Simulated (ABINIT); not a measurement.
# Beyond one shot: LiGeN (P6_3mc), part 2 of 2

Wanted: G0W0 and self-consistent gaps of LiGeN (P6_3mc), with the cost of the cycles.

ABINIT 10.8.3; PBE and many-body steps on it, plane waves. Known limits of the many-body steps: not at the basis limit; no spin-orbit coupling; coarse k mesh.

So far. Step 5 (evGW0, cycle 1): Against G0W0 in ABINIT (3×3×1 mesh, 79 bands, screening to 106.1 eV, Godby-Needs plasmon pole), the gap moves by +0.135 eV. This first cycle still uses the starting levels; it takes the full correction, at all points of the mesh, and its linearised value is 3.187 eV. Step 6 (evGW0, cycle 2): Against the cycle before, the gap moves by −0.069 eV.

## Step 7: evGW0, cycle 3

Level of this step: evGW0 on PBE, plane waves, norm-conserving pseudopotentials (ABINIT).

Input file run.abi:

```
acell 3*1.0 Angstrom
rprim 
  3.012408535488 -0.000000000022 0.000000000000
  -1.506204267725 2.608822318321 0.000000000000
  0.000000000000 0.000000000000 9.419459000000
ntypat 3
znucl 3 32 7
natom 6
typat 1 1 2 2 3 3
xred 
  0.666666666667 0.333333333333 0.743392000000
  0.333333333333 0.666666666667 0.243392000000
  -0.000000000000 -0.000000000000 0.498023000000
  -0.000000000000 -0.000000000000 0.998023000000
  0.333333333333 0.666666666667 0.603223000000
  0.666666666667 0.333333333333 0.103223000000
pp_dirpath "pseudos"
pseudos "Li.upf, Ge.upf, N.upf"
ecut 56
ngkpt 3 3 1
nshiftk 1
shiftk 0 0 0
kptopt 1
chksymbreak 0
istwfk *1
occopt 1
irdwfk 1
optdriver 4
nband 79
gwcalctyp 10
ecutsigx 56
symsigma 1
nkptgw 3
kptgw 
  0.0000000000 0.0000000000 0.0000000000
  0.3333333333 0.0000000000 0.0000000000
  0.3333333333 0.3333333333 0.0000000000
bdgw 
  23 34
  23 34
  23 34
ecuteps 3.9
irdscr 1
ppmodel 1
irdqps 1
indata_prefix "in"
outdata_prefix "out"
tmpdata_prefix "tmp"
```

Started as:

```
> OMP_NUM_THREADS=1 mpirun -n 4 abinit run.abi > log
```

Numbers of over 12 decimals in the logs are rounded to 6 here.

The log of the run:

```text
.Version 10.8.3 of ABINIT. v10.8.2 released Aug 2026.

 Symmetries : space group P6_3 m c (#186); Bravais hP (primitive hexag.)
[... echo of the input left out ...]
== DATASET  1 ==================================================================
-   mpi_nproc: 4, omp_nthreads: 1 (-1 if OMP is not activated)

--- !DatasetInfo
iteration_state: {dtset: 1, }
dimensions: {natom: 6, nkpt: 3, mband: 79, nsppol: 1, nspinor: 1, nspden: 1, mpw: 10115, }
cutoff_energies: {ecut:  56.0, pawecutdg:  -1.0, }
[...]
Convergence of QP corrections
 >>>>> For spin  1 <<<<<
.  kptgw no:  1; Maximum DeltaE = (   0.000   0.000) for band index:  1
.  kptgw no:  2; Maximum DeltaE = (   0.000   0.000) for band index:  1
.  kptgw no:  3; Maximum DeltaE = (  -0.010   0.000) for band index:  1

== END DATASET(S) ==============================================================
================================================================================

 -outvars: echo values of variables after computation  --------
           etotal      0.0000000000E+00
            nband          79
             nkpt           3
          spgroup         186
 [... the other variables as echoed above ...]

 Calculation completed.
```

Elapsed: 16 s, on 4 MPI ranks of Arm Neoverse V1, shared host; peak memory 1.2 GiB; 65 s of CPU time.

Numbers from this step:

| Item | Value |
| --- | --- |
| quasiparticle gap on the points computed | 3.259 eV |
| gap of the density functional on the mesh | 2.628 eV |
| k of the valence top | 0.3333, 0, 0 |
| k of the conduction bottom | 0.3333, 0.3333, 0 |
| least direct quasiparticle gap on the computed points | 3.433 eV |

Against the cycle before, the gap moves by +0.006 eV.

## Step 8: Screening, 3×3×1 mesh, 79 bands, screening to 106.1 eV

This step: RPA screening on PBE, plane waves, norm-conserving pseudopotentials.

run.abi, as its differences from that of step 7:

```diff
@@ -27,20 +27,13 @@
 irdwfk 1
-optdriver 4
+optdriver 3
 nband 79
+ecuteps 3.9
+inclvkb 2
+awtr 1
+symchi 1
 gwcalctyp 10
-ecutsigx 56
-symsigma 1
-nkptgw 3
-kptgw 
-  0.0000000000 0.0000000000 0.0000000000
-  0.3333333333 0.0000000000 0.0000000000
-  0.3333333333 0.3333333333 0.0000000000
-bdgw 
-  23 34
-  23 34
-  23 34
-ecuteps 3.9
-irdscr 1
-ppmodel 1
-irdqps 1
+mbpt_sciss 0.735 eV
+nqptdm 1
+qptdm 
+  0 0 0
 indata_prefix "in"
```

The log of the run:

```text
.Version 10.8.3 of ABINIT. v10.8.2 released Aug 2026.

 Symmetries : space group P6_3 m c (#186); Bravais hP (primitive hexag.)
[... echo of the input left out ...]
== DATASET  1 ==================================================================
-   mpi_nproc: 4, omp_nthreads: 1 (-1 if OMP is not activated)

--- !DatasetInfo
iteration_state: {dtset: 1, }
dimensions: {natom: 6, nkpt: 3, mband: 79, nsppol: 1, nspinor: 1, nspden: 1, mpw: 10115, }
cutoff_energies: {ecut:  56.0, pawecutdg:  -1.0, }
electrons: {nelect:   6.00000000E+01, charge:   0.00000000E+00, occopt:   1.00000000E+00, tsmear:   1.00000000E-02, }

 SCREENING: Calculation of the susceptibility and dielectric matrices

 Based on a program developped by R.W. Godby, V. Olevano, G. Onida, and L. Reining.
 Incorporated in ABINIT by V. Olevano, G.-M. Rignanese, and M. Torrent.
.Using double precision arithmetic ; gwpc =  8

[... cell and pseudopotentials left out ...]
--------------------------------------------------------------------------------

 ==== K-mesh for the wavefunctions ====
 Number of points in the irreducible wedge :     3
[... list of points left out ...]
 Together with 12 symmetry operations and time-reversal symmetry
 yields     9 points in the full Brillouin Zone.

 ==== Q-mesh for the screening function ====
 Number of points in the irreducible wedge :     3
[... list of points left out ...]
 Together with 12 symmetry operations and time-reversal symmetry
 yields     9 points in the full Brillouin Zone.

 setmesh: FFT mesh size selected  =    24x   24x   80
          total number of points  =        46080

 vcoul_init : cutoff-mode = AUXILIARY_FUNCTION
 q-points for optical limit:   1
     1)      0.000010    0.000020    0.000030

 Dielectric matrix will be calculated only for some
 selected q points provided by the user through the input variables
 nqptdm and qptdm

- screening: taking advantage of time-reversal symmetry
- Maximum band index for partially occupied states nbvw = 30
- Remaining bands to be divided among processors   nbcw = 49
- Number of bands treated by each node ~12

 rdqps: reading QP wavefunctions of the previous step
        looking for file in_QPS
 file not found, 1st iteration initialized with KS eigenelements

 screening : performing a first self-consistency
 update of the energies in W by a scissor operator
 applying a scissor operator of [eV] :   0.735

 Number of electrons calculated from density =   60.0000; Expected =   60.0000
 average of density, n =  0.120108
 r_s =    1.2573
 omega_plasma =   33.4303 [eV]

 calculating chi0 at frequencies [eV] :
  1    0.000000E+00    0.000000E+00
  2    0.000000E+00    3.343034E+01

--------------------------------------------------------------------------------
  q-point number  1        q = ( 0.000000, 0.000000, 0.000000) [r.l.u.]
--------------------------------------------------------------------------------
[... chi0 elements left out ...]
 For q-point:  0.000010 0.000020 0.000030
  dielectric constant =  10.3467
  dielectric constant without local fields =  11.5069

  Average fulfillment of the sum rule on Im[epsilon] for q-point    1 :     32.05  [%]
[... wings left out ...]
== END DATASET(S) ==============================================================
================================================================================

 -outvars: echo values of variables after computation  --------
           etotal      0.0000000000E+00
            nband          79
             nkpt           3
          spgroup         186
 [... the other variables as echoed above ...]

 Calculation completed.
```

The job ended after 13 s (4 MPI ranks; peak memory 0.96 GiB).

This step gave:

```
ε∞ with local fields, on this mesh, along the program's q direction : 10.35
the same without local fields                                       : 11.51
plasma frequency                                                    : 33.43 eV
plane waves in the screening matrix                                 : 201
```

This screening uses the functional's bands under a rigid shift, the mean opening of the cycle before.

## Step 9: Screening, 3×3×1 mesh, 79 bands, screening to 106.1 eV

This step: RPA screening on PBE from quasiparticle energies, plane waves, norm-conserving pseudopotentials.

run.abi, as its differences from that of step 8:

```diff
@@ -33,7 +33,8 @@
 symchi 1
+irdqps 1
 gwcalctyp 10
-mbpt_sciss 0.735 eV
-nqptdm 1
+nqptdm 2
 qptdm 
-  0 0 0
+  0.3333333333 0.0000000000 0.0000000000
+  0.3333333333 0.3333333333 0.0000000000
 indata_prefix "in"
```

Input file mrgscr.stdin:

```
2
merged
q0_SCR
out_SCR
1
```

Started as:

```
> OMP_NUM_THREADS=1 mpirun -n 4 abinit run.abi > log; mrgscr < mrgscr.stdin
```

The log of the run:

```text
.Version 10.8.3 of ABINIT. v10.8.2 released Aug 2026.

 Symmetries : space group P6_3 m c (#186); Bravais hP (primitive hexag.)
[... echo of the input left out ...]
== DATASET  1 ==================================================================
-   mpi_nproc: 4, omp_nthreads: 1 (-1 if OMP is not activated)

--- !DatasetInfo
iteration_state: {dtset: 1, }
dimensions: {natom: 6, nkpt: 3, mband: 79, nsppol: 1, nspinor: 1, nspden: 1, mpw: 10115, }
cutoff_energies: {ecut:  56.0, pawecutdg:  -1.0, }
[...]
q-point number  2        q = ( 0.333333, 0.333333, 0.000000) [r.l.u.]
--------------------------------------------------------------------------------
[... chi0 elements left out ...]
  Average fulfillment of the sum rule on Im[epsilon] for q-point    3 :     28.02  [%]

== END DATASET(S) ==============================================================
================================================================================

 -outvars: echo values of variables after computation  --------
           etotal      0.0000000000E+00
            nband          79
             nkpt           3
          spgroup         186
 [... the other variables as echoed above ...]

 Calculation completed.
```

Run time: 8.3 s. Hardware: 4 MPI ranks; peak memory 0.72 GiB.

Numbers from this step:

```yaml
plasma_frequency: 33.43 eV
plane_waves_in_the_screening_matrix: 201
```

This screening reads the quasiparticle levels of the cycle before.

## Step 10: evGW, cycle 1

This step: evGW on PBE, plane waves, norm-conserving pseudopotentials.

run.abi, as its differences from that of step 9:

```diff
@@ -27,14 +27,20 @@
 irdwfk 1
-optdriver 3
+optdriver 4
 nband 79
-ecuteps 3.9
-inclvkb 2
-awtr 1
-symchi 1
-irdqps 1
 gwcalctyp 10
-nqptdm 2
-qptdm 
+ecutsigx 56
+symsigma 1
+nkptgw 3
+kptgw 
+  0.0000000000 0.0000000000 0.0000000000
   0.3333333333 0.0000000000 0.0000000000
   0.3333333333 0.3333333333 0.0000000000
+bdgw 
+  23 34
+  23 34
+  23 34
+ecuteps 3.9
+irdscr 1
+ppmodel 1
+irdqps 1
 indata_prefix "in"
```

Started as:

```
> OMP_NUM_THREADS=1 mpirun -n 4 abinit run.abi > log
```

The log of the run:

```text
.Version 10.8.3 of ABINIT. v10.8.2 released Aug 2026.

 Symmetries : space group P6_3 m c (#186); Bravais hP (primitive hexag.)
[... echo of the input left out ...]
== DATASET  1 ==================================================================
-   mpi_nproc: 4, omp_nthreads: 1 (-1 if OMP is not activated)

--- !DatasetInfo
iteration_state: {dtset: 1, }
dimensions: {natom: 6, nkpt: 3, mband: 79, nsppol: 1, nspinor: 1, nspden: 1, mpw: 10115, }
cutoff_energies: {ecut:  56.0, pawecutdg:  -1.0, }
[...]
Convergence of QP corrections
 >>>>> For spin  1 <<<<<
.  kptgw no:  1; Maximum DeltaE = (   0.000   0.000) for band index:  1
.  kptgw no:  2; Maximum DeltaE = (   0.000   0.000) for band index:  4
.  kptgw no:  3; Maximum DeltaE = (  -0.061   0.000) for band index:  3

== END DATASET(S) ==============================================================
================================================================================

 -outvars: echo values of variables after computation  --------
           etotal      0.0000000000E+00
            nband          79
             nkpt           3
          spgroup         186
 [... the other variables as echoed above ...]

 Calculation completed.
```

The job ended after 16 s (4 MPI ranks; peak memory 1.2 GiB).

Numbers from this step:

```yaml
quasiparticle_gap_on_the_points_computed: 3.373 eV
gap_of_the_density_functional_on_the_mesh: 2.628 eV
k_of_the_valence_top: 0.3333, 0, 0
k_of_the_conduction_bottom: 0.3333, 0.3333, 0
least_direct_quasiparticle_gap_on_the_computed_points: 3.537 eV
```

Against G0W0 in ABINIT (3×3×1 mesh, 79 bands, screening to 106.1 eV, Godby-Needs plasmon pole), the gap moves by +0.186 eV.

## Step 11: Screening, 3×3×1 mesh, 79 bands, screening to 106.1 eV

This step: RPA screening on PBE, plane waves, norm-conserving pseudopotentials.

run.abi, as its differences from that of step 10:

```diff
@@ -27,20 +27,13 @@
 irdwfk 1
-optdriver 4
+optdriver 3
 nband 79
+ecuteps 3.9
+inclvkb 2
+awtr 1
+symchi 1
 gwcalctyp 10
-ecutsigx 56
-symsigma 1
-nkptgw 3
-kptgw 
-  0.0000000000 0.0000000000 0.0000000000
-  0.3333333333 0.0000000000 0.0000000000
-  0.3333333333 0.3333333333 0.0000000000
-bdgw 
-  23 34
-  23 34
-  23 34
-ecuteps 3.9
-irdscr 1
-ppmodel 1
-irdqps 1
+mbpt_sciss 0.847 eV
+nqptdm 1
+qptdm 
+  0 0 0
 indata_prefix "in"
```

The log of the run:

```text
.Version 10.8.3 of ABINIT. v10.8.2 released Aug 2026.

 Symmetries : space group P6_3 m c (#186); Bravais hP (primitive hexag.)
[... echo of the input left out ...]
== DATASET  1 ==================================================================
-   mpi_nproc: 4, omp_nthreads: 1 (-1 if OMP is not activated)

--- !DatasetInfo
iteration_state: {dtset: 1, }
dimensions: {natom: 6, nkpt: 3, mband: 79, nsppol: 1, nspinor: 1, nspden: 1, mpw: 10115, }
cutoff_energies: {ecut:  56.0, pawecutdg:  -1.0, }
[...]
[... chi0 elements left out ...]
 For q-point:  0.000010 0.000020 0.000030
  dielectric constant =  10.1553
  dielectric constant without local fields =  11.2724

  Average fulfillment of the sum rule on Im[epsilon] for q-point    1 :     32.27  [%]
[... wings left out ...]
== END DATASET(S) ==============================================================
================================================================================

 -outvars: echo values of variables after computation  --------
           etotal      0.0000000000E+00
            nband          79
             nkpt           3
          spgroup         186
 [... the other variables as echoed above ...]

 Calculation completed.
```

Elapsed: 13 s, on 4 MPI ranks; peak memory 1 GiB; 51 s of CPU time.

Numbers from this step:

```
ε∞ with local fields, on this mesh, along the program's q direction : 10.16
the same without local fields                                       : 11.27
plasma frequency                                                    : 33.43 eV
plane waves in the screening matrix                                 : 201
```

This screening uses the functional's bands under a rigid shift, the mean opening of the cycle before.

## Step 12: Screening, 3×3×1 mesh, 79 bands, screening to 106.1 eV

This step: RPA screening on PBE from quasiparticle energies, plane waves, norm-conserving pseudopotentials.

run.abi, as its differences from that of step 11:

```diff
@@ -33,7 +33,8 @@
 symchi 1
+irdqps 1
 gwcalctyp 10
-mbpt_sciss 0.847 eV
-nqptdm 1
+nqptdm 2
 qptdm 
-  0 0 0
+  0.3333333333 0.0000000000 0.0000000000
+  0.3333333333 0.3333333333 0.0000000000
 indata_prefix "in"
```

mrgscr.stdin is that of step 9.

Started as:

```
> OMP_NUM_THREADS=1 mpirun -n 4 abinit run.abi > log; mrgscr < mrgscr.stdin
```

The log of the run:

```text
.Version 10.8.3 of ABINIT. v10.8.2 released Aug 2026.

 Symmetries : space group P6_3 m c (#186); Bravais hP (primitive hexag.)
[... echo of the input left out ...]
== DATASET  1 ==================================================================
-   mpi_nproc: 4, omp_nthreads: 1 (-1 if OMP is not activated)

--- !DatasetInfo
iteration_state: {dtset: 1, }
dimensions: {natom: 6, nkpt: 3, mband: 79, nsppol: 1, nspinor: 1, nspden: 1, mpw: 10115, }
cutoff_energies: {ecut:  56.0, pawecutdg:  -1.0, }
[...]
q-point number  2        q = ( 0.333333, 0.333333, 0.000000) [r.l.u.]
--------------------------------------------------------------------------------
[... chi0 elements left out ...]
  Average fulfillment of the sum rule on Im[epsilon] for q-point    3 :     28.12  [%]

== END DATASET(S) ==============================================================
================================================================================

 -outvars: echo values of variables after computation  --------
           etotal      0.0000000000E+00
            nband          79
             nkpt           3
          spgroup         186
 [... the other variables as echoed above ...]

 Calculation completed.
```

The job ended after 8.3 s (4 MPI ranks; peak memory 0.72 GiB).

This step gave:

- plasma frequency: 33.43 eV
- plane waves in the screening matrix: 201

This screening reads the quasiparticle levels of the cycle before.

## Step 13: evGW, cycle 2

This step: evGW on PBE, plane waves, norm-conserving pseudopotentials.

run.abi, as its differences from that of step 12:

```diff
@@ -27,14 +27,20 @@
 irdwfk 1
-optdriver 3
+optdriver 4
 nband 79
-ecuteps 3.9
-inclvkb 2
-awtr 1
-symchi 1
-irdqps 1
 gwcalctyp 10
-nqptdm 2
-qptdm 
+ecutsigx 56
+symsigma 1
+nkptgw 3
+kptgw 
+  0.0000000000 0.0000000000 0.0000000000
   0.3333333333 0.0000000000 0.0000000000
   0.3333333333 0.3333333333 0.0000000000
+bdgw 
+  23 34
+  23 34
+  23 34
+ecuteps 3.9
+irdscr 1
+ppmodel 1
+irdqps 1
 indata_prefix "in"
```

Started as:

```
> OMP_NUM_THREADS=1 mpirun -n 4 abinit run.abi > log
```

The log of the run:

```text
.Version 10.8.3 of ABINIT. v10.8.2 released Aug 2026.

 Symmetries : space group P6_3 m c (#186); Bravais hP (primitive hexag.)
[... echo of the input left out ...]
== DATASET  1 ==================================================================
-   mpi_nproc: 4, omp_nthreads: 1 (-1 if OMP is not activated)

--- !DatasetInfo
iteration_state: {dtset: 1, }
dimensions: {natom: 6, nkpt: 3, mband: 79, nsppol: 1, nspinor: 1, nspden: 1, mpw: 10115, }
cutoff_energies: {ecut:  56.0, pawecutdg:  -1.0, }
[...]
Convergence of QP corrections
 >>>>> For spin  1 <<<<<
.  kptgw no:  1; Maximum DeltaE = (   0.000   0.000) for band index:  2
.  kptgw no:  2; Maximum DeltaE = (   0.000   0.000) for band index:  1
.  kptgw no:  3; Maximum DeltaE = (  -0.007   0.000) for band index:  3

== END DATASET(S) ==============================================================
================================================================================

 -outvars: echo values of variables after computation  --------
           etotal      0.0000000000E+00
            nband          79
             nkpt           3
          spgroup         186
 [... the other variables as echoed above ...]

 Calculation completed.
```

Wall time 16 s (4 MPI ranks); peak memory 1.2 GiB; 65 s of CPU time.

Numbers from this step:

- quasiparticle gap on the points computed: 3.380 eV
- gap of the density functional on the mesh: 2.628 eV
- k of the valence top: 0.3333, 0, 0
- k of the conduction bottom: 0.3333, 0.3333, 0
- least direct quasiparticle gap on the computed points: 3.543 eV

Against the cycle before, the gap moves by +0.007 eV.

## Step 14: The runs together

Times are wall times on 4 MPI ranks of Arm Neoverse V1, shared host, good to a factor of about two. A run's time includes the screening step that it read.

| run | mesh | bands | screening cutoff (eV) | DFT gap (eV) | gap on the mesh (eV) | direct (eV) | ε∞ used | time |
| --- | --- | --- | --- | --- | --- | --- | --- | --- |
| G0W0 | 3×3×1 | 79 | 106.1 | 2.628 | 3.187 | 3.346 | 11.87 | 25 s |
| evGW0, cycle 1 | 3×3×1 | 79 | 106.1 | 2.628 | 3.322 | 3.524 | 11.87 | 32 s |
| evGW0, cycle 2 | 3×3×1 | 79 | 106.1 | 2.628 | 3.253 | 3.421 | 11.87 | 32 s |
| evGW0, cycle 3 | 3×3×1 | 79 | 106.1 | 2.628 | 3.259 | 3.433 | 11.87 | 32 s |
| evGW, cycle 1 | 3×3×1 | 79 | 106.1 | 2.628 | 3.373 | 3.537 | 10.35 | 37 s |
| evGW, cycle 2 | 3×3×1 | 79 | 106.1 | 2.628 | 3.380 | 3.543 | 10.16 | 37 s |

## Step 15: Summary of results

```yaml
g0w0: 3.187 eV
evgw0_cycle_1: 3.322 eV
evgw0_cycle_2: 3.253 eV
evgw0_cycle_3: 3.259 eV
evgw_cycle_1: 3.373 eV
evgw_cycle_2: 3.380 eV
known_limits: not at the basis limit; no spin-orbit coupling; coarse k mesh
```

What this shows: Only the bands that the input lists are updated; the others, empty or deep, keep the functional's energies or take a rigid shift. The evGW loop starts from the last levels of evGW0, so its cycles and time come on top of those. evGW0 ends at 3.26 eV, +0.07 eV from G0W0, after 3 cycles that took 49 s beside the first screening; the last moved the gap by 0.006 eV. evGW ends at 3.38 eV, +0.19 eV from G0W0, after 2 cycles that took 75 s beside the first screening; the last moved the gap by 0.007 eV. The first cycle of evGW0 takes the full correction, without the factor Z, so it overshoots the one-shot value. Bands and cutoff are finite, so the gap is not at the basis limit. The miss can reach some tenths of an eV and take either sign; the mesh is an error of its own. A denser mesh or path gives a starting gap of 1.46 eV: the GW mesh misses a band edge, so its gaps are not the fundamental one. The 3×3×1 mesh is coarse for this cell, which bears on the long-range parts of exchange and screening. In the updated screening the q = 0 part is built from Kohn-Sham bands under a rigid shift, the other q from the quasiparticle levels. The many-body steps are scalar-relativistic: spin-orbit coupling is not in them.

[Paths, hosts, dates, memory and timing lines, banners, echoed tables and standing remarks are left out of the program output.]

[Logs are printed without paths, hosts, clocks, repeated set-up lines and the standing remarks that a program may print on its own settings, such as how far it seeks lower states.]

[Runs of the session that timed out or met a known fault of the program may be left out.]

[Hosts, paths, dates, database ids (printed as entryN), source tags and the programs' standing remarks are cut or masked in the printed files.]

[G0W0 gaps are taken among the corrected bands and points alone; a level outside them can change the order at an edge.]

[Where the unnamed code stands beside ABINIT at settings called matched, ABINIT's density can come from a denser mesh and the files from another edition; pairs whose starting gaps differed by over 0.03 eV were left out, so agreement reads better than it is.]
